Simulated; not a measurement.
## Hybrid functionals on glassy nearly rigid 77ZrO2-23SiO2 (mol %) at 1800 K (90 atoms)

What does exact exchange change in glassy nearly rigid 77ZrO2-23SiO2 (mol %) at 1800 K (90 atoms)?

Method: Kohn-Sham DFT, PBE, PAW (set soft_2), plane waves.

### 1. Set-up

The cell holds 90 atoms: 23 Zr, 7 Si and 60 O. Its edges and angles: a = 10.716 Å, b = 10.716 Å, c = 10.716 Å, α = 90.0°, β = 90.0°, γ = 90.0°. 90 atoms (23 Zr, 7 Si, 60 O) placed at random at 4.39 g/cm³, melted at 4000 K for 10 ps at fixed volume with the Morse and Coulomb pair potential with partial charges (Pedone, Malavasi, Menziani, Cormack and Segre, J. Phys. Chem. B 110, 11780 (2006)). Snapshot at the end of a hold of 10 ps at 1800 K and fixed volume.

Limits known from the start: The network of bonds at the start is that of the classical potential that made the cell, and needn't be the one that DFT or experiment would give. Sampling is at Γ alone, for a cell whose shortest periodic width is 11 Å.

### 2. Plane-wave single point

This run is the reference for what follows, at a cutoff of 420 eV.

The input, input.yaml:

```yaml
crystal:
  lattice:
    - [10.716, 0.0, 0.0]
    - [0.0, 10.716, 0.0]
    - [0.0, 0.0, 10.716]
  atoms:
    - { symbol: Zr, position: [0.1858, 0.81796, 0.3322] }
    - { symbol: Zr, position: [0.01229, 0.33872, 0.40934] }
    - { symbol: Zr, position: [0.25432, 0.6642, 0.64631] }
    - { symbol: Zr, position: [0.45949, 0.78465, 0.41998] }
    - { symbol: Zr, position: [0.12554, 0.10786, 0.22727] }
    - { symbol: Zr, position: [0.67132, 0.73114, 0.63706] }
    - { symbol: Zr, position: [0.45071, 0.73578, 0.85067] }
    - { symbol: Zr, position: [0.98048, 0.50038, 0.71602] }
    - { symbol: Zr, position: [0.96044, 0.87235, 0.75138] }
    - { symbol: Zr, position: [0.94662, 0.86967, 0.07435] }
    - { symbol: Zr, position: [0.66738, 0.98437, 0.86242] }
    - { symbol: Zr, position: [0.39845, 0.55251, 0.16414] }
    - { symbol: Zr, position: [0.45394, 0.98678, 0.11326] }
    - { symbol: Zr, position: [0.46058, 0.11748, 0.60805] }
    - { symbol: Zr, position: [0.84464, 0.17989, 0.66159] }
    - { symbol: Zr, position: [0.22602, 0.99638, 0.82261] }
    - { symbol: Zr, position: [0.86972, 0.73258, 0.3926] }
    - { symbol: Zr, position: [0.51466, 0.24516, 0.84664] }
    - { symbol: Zr, position: [0.08019, 0.56914, 0.13907] }
    - { symbol: Zr, position: [0.66261, 0.74061, 0.08243] }
    - { symbol: Zr, position: [0.99356, 0.24351, 0.95015] }
    - { symbol: Zr, position: [0.82023, 0.47927, 0.13452] }
    - { symbol: Zr, position: [0.71886, 0.9732, 0.37032] }
    - { symbol: Si, position: [0.43335, 0.38833, 0.53891] }
    - { symbol: Si, position: [0.2622, 0.47796, 0.88794] }
    - { symbol: Si, position: [0.13883, 0.05897, 0.55242] }
    - { symbol: Si, position: [0.69715, 0.52693, 0.85695] }
    - { symbol: Si, position: [0.70737, 0.42637, 0.43146] }
    - { symbol: Si, position: [0.36315, 0.25898, 0.30652] }
    - { symbol: Si, position: [0.84052, 0.16551, 0.17542] }
    - { symbol: O, position: [0.78242, 0.81491, 0.7563] }
    - { symbol: O, position: [0.03528, 0.17961, 0.56054] }
    - { symbol: O, position: [0.06252, 0.46494, 0.54869] }
    - { symbol: O, position: [0.8177, 0.28614, 0.0789] }
    - { symbol: O, position: [0.6483, 0.14086, 0.69626] }
    - { symbol: O, position: [0.91426, 0.31923, 0.77919] }
    - { symbol: O, position: [0.3551, 0.89837, 0.27926] }
    - { symbol: O, position: [0.56001, 0.86682, 0.97224] }
    - { symbol: O, position: [0.48198, 0.6927, 0.59284] }
    - { symbol: O, position: [0.96382, 0.48744, 0.29245] }
    - { symbol: O, position: [0.43958, 0.31014, 0.67] }
    - { symbol: O, position: [0.38314, 0.13347, 0.23382] }
    - { symbol: O, position: [0.68762, 0.79804, 0.45395] }
    - { symbol: O, position: [0.43452, 0.243, 0.45343] }
    - { symbol: O, position: [0.0501, 0.89852, 0.91328] }
    - { symbol: O, position: [0.95024, 0.67078, 0.05755] }
    - { symbol: O, position: [0.28593, 0.82122, 0.7808] }
    - { symbol: O, position: [0.86439, 0.90944, 0.2659] }
    - { symbol: O, position: [0.07969, 0.66058, 0.7298] }
    - { symbol: O, position: [0.54896, 0.8692, 0.72485] }
    - { symbol: O, position: [0.47726, 0.66188, 0.0347] }
    - { symbol: O, position: [0.13138, 0.44449, 0.83244] }
    - { symbol: O, position: [0.70876, 0.55167, 0.99217] }
    - { symbol: O, position: [0.91255, 0.07895, 0.07828] }
    - { symbol: O, position: [0.24364, 0.50844, 0.02617] }
    - { symbol: O, position: [0.86296, 0.03282, 0.80272] }
    - { symbol: O, position: [0.56929, 0.10552, 0.98003] }
    - { symbol: O, position: [0.60649, 0.87202, 0.21392] }
    - { symbol: O, position: [0.32932, 0.49139, 0.56994] }
    - { symbol: O, position: [0.76166, 0.5744, 0.46274] }
    - { symbol: O, position: [0.39691, 0.3903, 0.88266] }
    - { symbol: O, position: [0.81252, 0.54696, 0.74154] }
    - { symbol: O, position: [0.02976, 0.73108, 0.30156] }
    - { symbol: O, position: [0.14573, 0.21457, 0.08126] }
    - { symbol: O, position: [0.39208, 0.3928, 0.27197] }
    - { symbol: O, position: [0.11092, 0.92632, 0.17973] }
    - { symbol: O, position: [0.19084, 0.27368, 0.3229] }
    - { symbol: O, position: [0.23228, 0.64781, 0.22624] }
    - { symbol: O, position: [0.81809, 0.05658, 0.49263] }
    - { symbol: O, position: [0.49384, 0.63396, 0.30984] }
    - { symbol: O, position: [0.27346, 0.75266, 0.4856] }
    - { symbol: O, position: [0.13418, 0.00169, 0.40549] }
    - { symbol: O, position: [0.33842, 0.5935, 0.82317] }
    - { symbol: O, position: [0.82423, 0.34139, 0.51763] }
    - { symbol: O, position: [0.6968, 0.1313, 0.25067] }
    - { symbol: O, position: [0.78426, 0.87097, 0.99092] }
    - { symbol: O, position: [0.95451, 0.20346, 0.27164] }
    - { symbol: O, position: [0.75447, 0.64705, 0.21136] }
    - { symbol: O, position: [0.65802, 0.37787, 0.84186] }
    - { symbol: O, position: [0.72506, 0.39651, 0.29793] }
    - { symbol: O, position: [0.10015, 0.9717, 0.65501] }
    - { symbol: O, position: [0.90525, 0.80498, 0.55143] }
    - { symbol: O, position: [0.57183, 0.40988, 0.51002] }
    - { symbol: O, position: [0.53669, 0.9892, 0.47753] }
    - { symbol: O, position: [0.30184, 0.96828, 0.00542] }
    - { symbol: O, position: [0.98409, 0.43981, 0.05201] }
    - { symbol: O, position: [0.28109, 0.07755, 0.55894] }
    - { symbol: O, position: [0.59916, 0.6217, 0.81127] }
    - { symbol: O, position: [0.39924, 0.10625, 0.78965] }
    - { symbol: O, position: [0.12908, 0.1523, 0.83241] }
kpoints:
  mp_grid: { grid: [1, 1, 1] }
hamiltonian:
  xc: pbe
scf:
  occupations: { method: fermi_dirac, width: 0.155 }
output:
  forces: true
  stress: true
  populations: true
  dos:
    method: { smearing: { sigma: 0.08 } }
    de: 0.1
    projected: { site_lists: { O: [O], Si: [Si], Zr: [Zr] } }
  eigenvalues: true
  write_density: true
  write_potential: true
  volumetric_format: npy
```

The run is started by

```console
$ dft run input.yaml --threads 4 --pin off --max-ram 8192MiB --backend cpu --events-out ev --progress --plain --runs-dir out
```

Numbers of over 12 decimals in the logs are rounded to 6 here.

Log:

```text
band count auto-derived: 430 (N_el = 664.0; filled up to band 332; 422 by the electrons, moments and atoms)
Engine: dft, aarch64-unknown-linux-gnu
Pseudopotentials: kind: paw
Pseudopotential: Zr, paw, valence charge 12, recommended cutoff 420 eV (normal), Zr.paw
Pseudopotential: Si, paw, valence charge 4, recommended cutoff 420 eV (normal), Si.paw
Pseudopotential: O, paw, valence charge 6, recommended cutoff 420 eV (normal), O.paw
[... 5 lines on functional and potentials left out ...]
Crystal: 90 atoms, lattice volume = 1230.547 Å³
Basis set: ecut = 420 eV, 23871 PW (Γ), exchange–correlation on 144×144×144 points (8 copies of the dense FFT grid, shifted against one another)
Bands: 430, of which v1, the nominal top of the filled ones, is band 332 counted from 1 (331 counted from 0)
Symmetry: 1 space group operations
Space group: P1 (ITA 1), of the structure as read, at distance tolerance 1.1e-4 Å
k-points: 1
[... 7 lines on functional and potentials left out ...]
Initial density: superposition of atomic densities (neutral atoms: chi_scale 0, normalization atom), corrected by the library's trained network
Initial wavefunctions: pseudopotential atomic-orbital guess
Functional: x = pbe(κ = 0.804, μ = 0.219515), c = pbe(β = 0.066725)
SCF iter   1: F=—  HF=-134839.356415 eV  |F-HF|=—  |Δ(HF+E_count)|=         —  Δρ=4.39e-3  dr2=2.48e-1  ethr=1.77e-3  ⟨swp⟩=6.0  Hψ=1698  notcnv=0
preconditioner: auto → Resta (q_TF=auto, 2.462 Å⁻¹)  ε∞=3.8  [insulator: Δε(μ)=2.601 eV  Ē_g=15.672 eV  σ=0.155 eV  W_gap=1.00  n_scr=304 (ndim 8)  ℏωp=26.3 eV  f_vac=0.089  D(μ)=0.02/eV (n_scr^D=0)  ε∞_Penn≈3.8]
SCF iter   2: F=—  HF=-134839.326663 eV  |F-HF|=—  |Δ(HF+E_count)|=   2.98e-2  Δρ=2.42e-3  dr2=4.62e-2  ethr=3.74e-5  ⟨swp⟩=2.0  Hψ=681  notcnv=0
SCF iter   3: F=—  HF=-134839.326499 eV  |F-HF|=—  |Δ(HF+E_count)|=   1.65e-4  Δρ=1.11e-3  dr2=1.45e-2  ethr=6.95e-6  ⟨swp⟩=2.0  Hψ=611  notcnv=0
SCF iter   4: F=—  HF=-134839.328571 eV  |F-HF|=—  |Δ(HF+E_count)|=   2.07e-3  Δρ=3.63e-4  dr2=1.70e-3  ethr=2.19e-6  ⟨swp⟩=2.0  Hψ=602  notcnv=0
SCF iter   5: F=—  HF=-134839.328902 eV  |F-HF|=—  |Δ(HF+E_count)|=   3.31e-4  Δρ=1.96e-4  dr2=4.70e-4  ethr=2.55e-7  ⟨swp⟩=2.0  Hψ=604  notcnv=0
SCF iter   6: F=—  HF=-134839.329008 eV  |F-HF|=—  |Δ(HF+E_count)|=   1.06e-4  Δρ=6.61e-5  dr2=5.95e-5  ethr=7.08e-8  ⟨swp⟩=2.0  Hψ=611  notcnv=0
SCF iter   7: F=—  HF=-134839.332207 eV  |F-HF|=—  |Δ(HF+E_count)|=   3.20e-3  Δρ=3.80e-5  dr2=1.82e-5  ethr=8.96e-9  ⟨swp⟩=2.0  Hψ=697  notcnv=0
SCF iter   8: F=—  HF=-134839.332215 eV  |F-HF|=—  |Δ(HF+E_count)|=   7.44e-6  Δρ=1.53e-5  dr2=3.28e-6  ethr=2.74e-9  ⟨swp⟩=2.0  Hψ=650  notcnv=0
SCF iter   9: F=—  HF=-134839.332218 eV  |F-HF|=—  |Δ(HF+E_count)|=   2.95e-6  Δρ=8.05e-6  dr2=9.05e-7  ethr=4.94e-10  ⟨swp⟩=2.0  Hψ=611  notcnv=0
SCF iter  10: F=—  HF=-134839.332218 eV  |F-HF|=—  |Δ(HF+E_count)|=   4.47e-7  Δρ=3.26e-6  dr2=1.55e-7  ethr=1.36e-10  ⟨swp⟩=2.0  Hψ=653  notcnv=0
SCF iter  11: F=-134839.332218 eV  HF=-134839.332218 eV  |F-HF|=1.33e-8  |Δ(HF+E_count)|=   1.30e-7  Δρ=1.40e-6  dr2=2.97e-8  ethr=1.51e-11  ⟨swp⟩=15.0  Hψ=2603  notcnv=0
SCF 1 converged in 11 iterations: F = -134839.332218 eV  dr2 = 2.97e-8
  greatest PAW one-centre occupation: 0.995 electrons in one spin orbital (limit 2), on the Zr atom at site 22 (counted from 0), in its partial waves of l = 0
SCF converged after 11 iterations
Free energy (F): -134839.332218 eV
Harris-Foulkes:  -134839.332218 eV  (|F-HF|=1.33e-8)
Internal energy: -134839.328508 eV  (E = F + TS)
E sigma→0 (E₀):  -134839.330363 eV
Entropy (-TS):   -0.003710 eV (-0.041 meV/atom)
Fermi energy:    8.799972 eV
--- Per-component energies (eV) ---
  E_band       = -4111.796820
  E_kinetic    = 18513.114519
  E_local      = -45957.810284  (includes V_loc(G=0)·N_el)
  E_nonlocal   = 4795.767899
  E_hartree    = 16457.799365
  E_xc         = -8561.839655
  E_vxc        = -10403.854916  (∫ρ·V_xc dr)
  E_paw        = -80992.978798  (= ΣΔE_a)
  E_vpaw       = -3974.757069  (= ΣTr[D̂ρ^β])
  E_aug_tail   = 0.148769  (compensation charges beyond the density's cutoff)
  E_ewald      = -39093.530321
  E_smearing   = -0.003710  (= −TS)
  E_closure    = -0.000000  (closes the sum)
  Σ components = -134839.332218   (vs F -134839.332218, Δ=0.00e0)
--- Forces (eV/Å), atoms counted from 1 ---
  atom   1  Zr    -0.39734318     2.13974844    -2.18914282
  atom   2  Zr    -0.00087152     1.28050153     2.02697314
  atom   3  Zr     0.26223882    -1.95712833     0.75709237
  atom   4  Zr     2.85826080     0.77320234    -0.79857345
  atom   5  Zr    -0.11963134     0.35526366    -1.15721235
  atom   6  Zr    -0.02150949    -0.49666720    -1.44485144
  atom   7  Zr     0.99139562     2.61551992     0.17459082
  atom   8  Zr     3.48034814    -2.15943759    -1.77955069
  atom   9  Zr    -1.35273194    -1.09157934    -1.80899095
  atom  10  Zr     1.79391652     0.43945335     2.40952089
  atom  11  Zr     0.25456753    -1.95521479    -1.39511439
  atom  12  Zr    -1.27356727     1.44076874     2.51710237
  atom  13  Zr    -0.58971793    -0.28692198     0.79112488
  atom  14  Zr     0.27589406    -1.65296167    -2.92871132
[...]
atom  89  O     -0.54335587    -1.51613605    -0.13260616
  atom  90  O     -1.54823645     0.10006132     1.22151546
  max |Σ_I F_I| component: 4.65e-5 eV/Å
--- Stress (GPa, compression-positive) ---
       -1.942098       2.085532       3.383478
        2.085532      -1.617944      -0.599368
        3.383478      -0.599368      -1.875153
  P = ⅓ Tr σ = -1.8117 GPa (-18.117 kbar)
--- Band table (eV) ---
  k-point 0: bands = ["-41.7409", "-41.6818", "-41.6617", "-41.5358", [... 414 levels ...], "13.6879", "13.7509", "13.8138", "13.8453", "13.9216", "13.9320", "13.9901", "13.9943", "14.0434", "14.1082", "14.2285", "14.2512"]
--- Löwdin populations: 90 sites ---
  site symbol       q [e]
     0     Zr     10.5775
     1     Zr     10.4182
     2     Zr     10.4517
[...]
89      O      6.6316
  spilling = 0.006088 (of n_electrons = 664.000000)
```

Run time: 26 s. Hardware: 4 threads of Arm Neoverse V2, shared host; peak memory 1.7 GiB; 99 s of CPU time.

Reading the cycles: dr2 is the Hartree energy of the density residual (eV), the measure of convergence; HF is the Harris–Foulkes estimate of the energy, which meets the free energy F at convergence.

The run gave:

- free energy: -134839.3322 eV
- free energy per atom: -1498.2148 eV/atom
- SCF cycles: 11
- pressure: -1.812 GPa
- r.m.s. force component: 1.891 eV/Å
- longest force: 10.06 eV/Å
- Fermi energy: 8.8 eV
- gap (highest filled to lowest empty level): 2.667 eV
- spilling of the projection: 0.006088

The r.m.s. force component of 1.9 eV/Å and the pressure of -1.8 GPa set the scale for the differences below.

(Continued in part 2 of 3.)

[Logs are printed without paths, hosts, clocks, repeated set-up lines and the standing remarks that a program may print on its own settings, such as how far it seeks lower states.]

[Hosts, paths, dates, database ids (printed as entryN), source tags and the programs' standing remarks are cut or masked in the printed files.]
